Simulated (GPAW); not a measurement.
## GaN: what the settings do to the optical spectrum

How far do the settings move the optical read-outs of GaN?

Program: GPAW 26.7.0. Level of theory: DFT, PBE, plane-wave PAW (GPAW data sets), scalar-relativistic, RPA, optical limit. Results are calculated unless marked as measured.

Most raw output is cut from this account.

### 1. Set-up

Symmetry: F-43m, No. 216, cubic system. The conventional cell has a = 4.507 Å, b = 4.507 Å, c = 4.507 Å, α = 90.00°, β = 90.00°, γ = 90.00°. Nearest to Ga lie 4 N at 1.95 Å. Nearest to N lie 4 Ga at 1.95 Å. Farther neighbours and most contacts between anions are not listed.

### 2. Ground state

The self-consistent density comes first; it also tells whether there is a gap, which decides the occupations and the need for a Drude term.

This step: DFT, PBE, plane-wave PAW (GPAW data sets), scalar-relativistic, ground state (GPAW 26.7.0).

gs.py reads:

```python
from ase import Atoms
from ase.dft.bandgap import bandgap
from gpaw import GPAW, PW, FermiDirac

atoms = Atoms(['Ga', 'N'],
              cell=[[0.000000000000, 2.253500607500, 2.253500607500],
                    [2.253500607500, 0.000000000000, 2.253500607500],
                    [2.253500607500, 2.253500607500, 0.000000000000]],
              scaled_positions=[[0.000000000000, 0.000000000000, 0.000000000000],
                                [0.250000000000, 0.250000000000, 0.250000000000]],
              pbc=[True, True, True])
atoms.calc = GPAW(mode=PW(500), xc='PBE', kpts={'size': (9, 9, 9), 'gamma': True},
                  occupations=FermiDirac(0.05), maxiter=150, txt='gs.txt')
print('energy (eV)', atoms.get_potential_energy())
print('Fermi level (eV)', atoms.calc.get_fermi_level())
print('valence electrons', atoms.calc.get_number_of_electrons())
print('gap (eV)', bandgap(atoms.calc, output=None)[0])
print('direct gap (eV)', bandgap(atoms.calc, direct=True, output=None)[0])
atoms.calc.write('gs.gpw')
```

Started as:

```console
OMP_NUM_THREADS=1 python gs.py
```

It took 4.1 s on 1 thread of Arm Neoverse V2, shared host; peak memory 0.12 GiB.

Numbers from this step:

```
energy                 : -11.49 eV
Fermi energy           : 7.333 eV
gap on the k-mesh      : 1.709 eV
direct gap on the mesh : 1.709 eV
electrons              : 8
```

There is a gap, 1.71 eV on this mesh (points off the mesh can give less), so no carriers' term is needed.

### 3. Bands for the response

At the fixed density, many empty bands are solved on the mesh of the response, since the spectrum sums over them.

This step: DFT, PBE, plane-wave PAW (GPAW data sets), scalar-relativistic, bands at fixed density (GPAW 26.7.0).

nscf.py reads:

```python
from ase.dft.bandgap import bandgap
from gpaw import GPAW, FermiDirac

calc = GPAW('gs.gpw').fixed_density(kpts={'size': (13, 13, 13), 'gamma': True}, nbands=24, convergence={'bands': 18},
                                    occupations=FermiDirac(0.001), txt='nscf.txt')
print('gap (eV)', bandgap(calc, output=None)[0])
print('direct gap (eV)', bandgap(calc, direct=True, output=None)[0])
print('top band over the Fermi level (eV)', min(calc.get_eigenvalues(kpt=k)[17] for k in range(len(calc.get_ibz_k_points()))) - calc.get_fermi_level())
calc.write('full.gpw', mode='all')
```

Started as:

```console
OMP_NUM_THREADS=1 python nscf.py
```

Elapsed: 15 s, on 1 thread; peak memory 0.16 GiB.

### 4. Dielectric function, RPA

Local fields let the induced charge screen the field inside the cell, which as a rule lowers ε, most along directions where the density is uneven.

This step: DFT, PBE, plane-wave PAW (GPAW data sets), scalar-relativistic, RPA, optical limit (GPAW 26.7.0).

df.py reads:

```python
from gpaw.response.df import DielectricFunction

df = DielectricFunction('full.gpw', frequencies={'type': 'nonlinear', 'domega0': 0.03, 'omega2': 8},
                        ecut=60,
                        eta=0.1,
                        nbands=18,
                        txt='df.txt')
for direction in ['x']:
    df.get_dielectric_function(xc='RPA', direction=direction, filename=f'df_{direction}.csv')
```

Started as:

```console
OMP_NUM_THREADS=1 python df.py
```

Run time: 3.2 s. Hardware: 1 thread; peak memory 0.21 GiB.

This step gave:

* electronic dielectric constant ε∞, mean over x, y and z (by symmetry where fewer were run): 5.738
* main peak of Im epsilon, first axis: 7.202 eV

The Im ε, E ∥ x has structure finer than the step of the table below, so its rows give means over 0.5 eV, whole bins alone (the curve runs from 0 to 21.9 eV). Peaks (eV: height): 3.59: 2.87, 5.51: 4.76, 6.12: 7.74, 7.21: 8.73, 7.79: 7.44, 9.89: 5.92, 11.87: 5.39.

Values under the direct gap are tails of Lorentzian lines. Table of Im ε, E ∥ x by photon energy; means over each step:

photon energy (eV), Im ε, E ∥ x and a bar:
```
      0.5       0.02 
      1.0       0.06 
      1.5       0.45 ##
      2.0       0.53 ##
      2.5       1.66 ######
      3.0       1.30 #####
      3.5       2.26 ########
      4.0       1.57 ######
      4.5       2.60 ##########
      5.0       2.72 ##########
      5.5       3.91 ###############
      6.0       6.05 #######################
      6.5       6.68 #########################
      7.0       7.93 ##############################
      7.5       6.80 ##########################
      8.0       6.08 #######################
      8.5       3.07 ############
      9.0       4.93 ###################
      9.5       5.67 #####################
     10.0       5.17 ####################
     10.5       3.86 ###############
     11.0       4.11 ###############
     11.5       4.98 ###################
     12.0       5.31 ####################
     12.5       4.03 ###############
     13.0       3.20 ############
     13.5       2.51 #########
     14.0       1.86 #######
     14.5       1.63 ######
     15.0       1.31 #####
     15.5       0.99 ####
     16.0       1.00 ####
     16.5       0.77 ###
     17.0       0.81 ###
     17.5       0.63 ##
     18.0       0.71 ###
     18.5       0.58 ##
     19.0       0.44 ##
     19.5       0.41 #
     20.0       0.45 ##
     20.5       0.43 ##
     21.0       0.36 #
     21.5       0.31 #
```

### 5. ALDA kernel

ALDA on top of RPA lets exchange and correlation respond too.

This step: DFT, PBE, plane-wave PAW (GPAW data sets), scalar-relativistic, linear-response TDDFT with the ALDA kernel, optical limit (GPAW 26.7.0).

Changes to df.py since step 4:

```diff
@@ -8,2 +8,2 @@
 for direction in ['x']:
-    df.get_dielectric_function(xc='RPA', direction=direction, filename=f'df_{direction}.csv')
+    df.get_dielectric_function(xc='ALDA', direction=direction, filename=f'df_{direction}.csv')
```

Started as:

```console
OMP_NUM_THREADS=1 python df.py
```

Elapsed: 3.7 s, on 1 thread; peak memory 0.34 GiB.

Read-outs, printed or worked out from the files:

```
electronic dielectric constant ε∞, mean over x, y and z (by symmetry where fewer were run) : 5.987
main peak of Im epsilon, first axis                                                        : 7.184 eV
```

The Im ε has structure finer than the step of the table below, so its rows give means over 0.5 eV, whole bins alone (the curve runs from 0 to 21.9 eV). Peaks (eV: height): base run 3.59: 2.87, 5.51: 4.76, 6.12: 7.74, 7.21: 8.73, 7.79: 7.44, 9.89: 5.92, 11.87: 5.39; ALDA kernel 3.59: 3.13, 5.51: 5.32, 6.07: 8.71, 7.21: 8.87, 7.79: 7.27, 9.55: 6.20, 11.79: 5.59.

The runs together. Im ε against photon energy; means over each step:

| photon energy (eV) | base run | ALDA kernel |
| --- | --- | --- |
| 0.5 | 0.0216 | 0.0231 |
| 1.0 | 0.0600 | 0.0639 |
| 1.5 | 0.449 | 0.470 |
| 2.0 | 0.531 | 0.563 |
| 2.5 | 1.66 | 1.77 |
| 3.0 | 1.30 | 1.41 |
| 3.5 | 2.26 | 2.48 |
| 4.0 | 1.57 | 1.72 |
| 4.5 | 2.60 | 2.94 |
| 5.0 | 2.72 | 3.11 |
| 5.5 | 3.91 | 4.43 |
| 6.0 | 6.05 | 7.00 |
| 6.5 | 6.68 | 7.45 |
| 7.0 | 7.93 | 8.30 |
| 7.5 | 6.80 | 6.72 |
| 8.0 | 6.08 | 5.72 |
| 8.5 | 3.07 | 3.00 |
| 9.0 | 4.93 | 5.19 |
| 9.5 | 5.67 | 6.00 |
| 10.0 | 5.17 | 5.26 |
| 10.5 | 3.86 | 3.92 |
| 11.0 | 4.11 | 4.30 |
| 11.5 | 4.98 | 5.26 |
| 12.0 | 5.31 | 5.36 |
| 12.5 | 4.03 | 3.86 |
| 13.0 | 3.20 | 3.10 |
| 13.5 | 2.51 | 2.37 |
| 14.0 | 1.86 | 1.77 |
| 14.5 | 1.63 | 1.55 |
| 15.0 | 1.31 | 1.25 |
| 15.5 | 0.986 | 0.946 |
| 16.0 | 0.997 | 0.963 |
| 16.5 | 0.774 | 0.758 |
| 17.0 | 0.805 | 0.780 |
| 17.5 | 0.628 | 0.619 |
| 18.0 | 0.707 | 0.690 |
| 18.5 | 0.583 | 0.532 |
| 19.0 | 0.440 | 0.405 |
| 19.5 | 0.411 | 0.393 |
| 20.0 | 0.447 | 0.432 |
| 20.5 | 0.434 | 0.421 |
| 21.0 | 0.360 | 0.346 |
| 21.5 | 0.310 | 0.311 |

ε∞ goes from 5.74 to 5.99 and the main peak goes from 7.20 to 7.18 eV, at about the same cost with the bands' step included (this step alone took 3.7 s, against 3.2 s).

### 6. Results

| Property | Result |
| --- | --- |
| electronic dielectric constant ε∞, mean over x, y and z (by symmetry where fewer were run) (RPA) | 5.74 |
| main peak of Im epsilon, first axis | 7.20 eV |

**Reading.** ε∞ moves in “ALDA kernel” (+4 %). On the mesh the gap is 1.71 eV and the least direct gap 1.71 eV. In the base spectrum excitons and phonon-assisted transitions are missing; PBE gaps are as a rule too small, which pulls the onset down and ε∞ up. The sum runs over mesh points, so small or evenly spaced maxima can still be ripples of the mesh. Besides steps told in other documents, this task had 1 run with a known fault of program or setting; those not told in a step above aren't shown.

[Machine, clock and banner lines and Python warnings are left out of the logs.]

[Logs are printed without paths, hosts, clocks, repeated set-up lines and the standing remarks that a program may print on its own settings, such as how far it seeks lower states.]

[Hosts, paths, dates, database ids (printed as entryN), source tags and the programs' standing remarks are cut or masked in the printed files.]
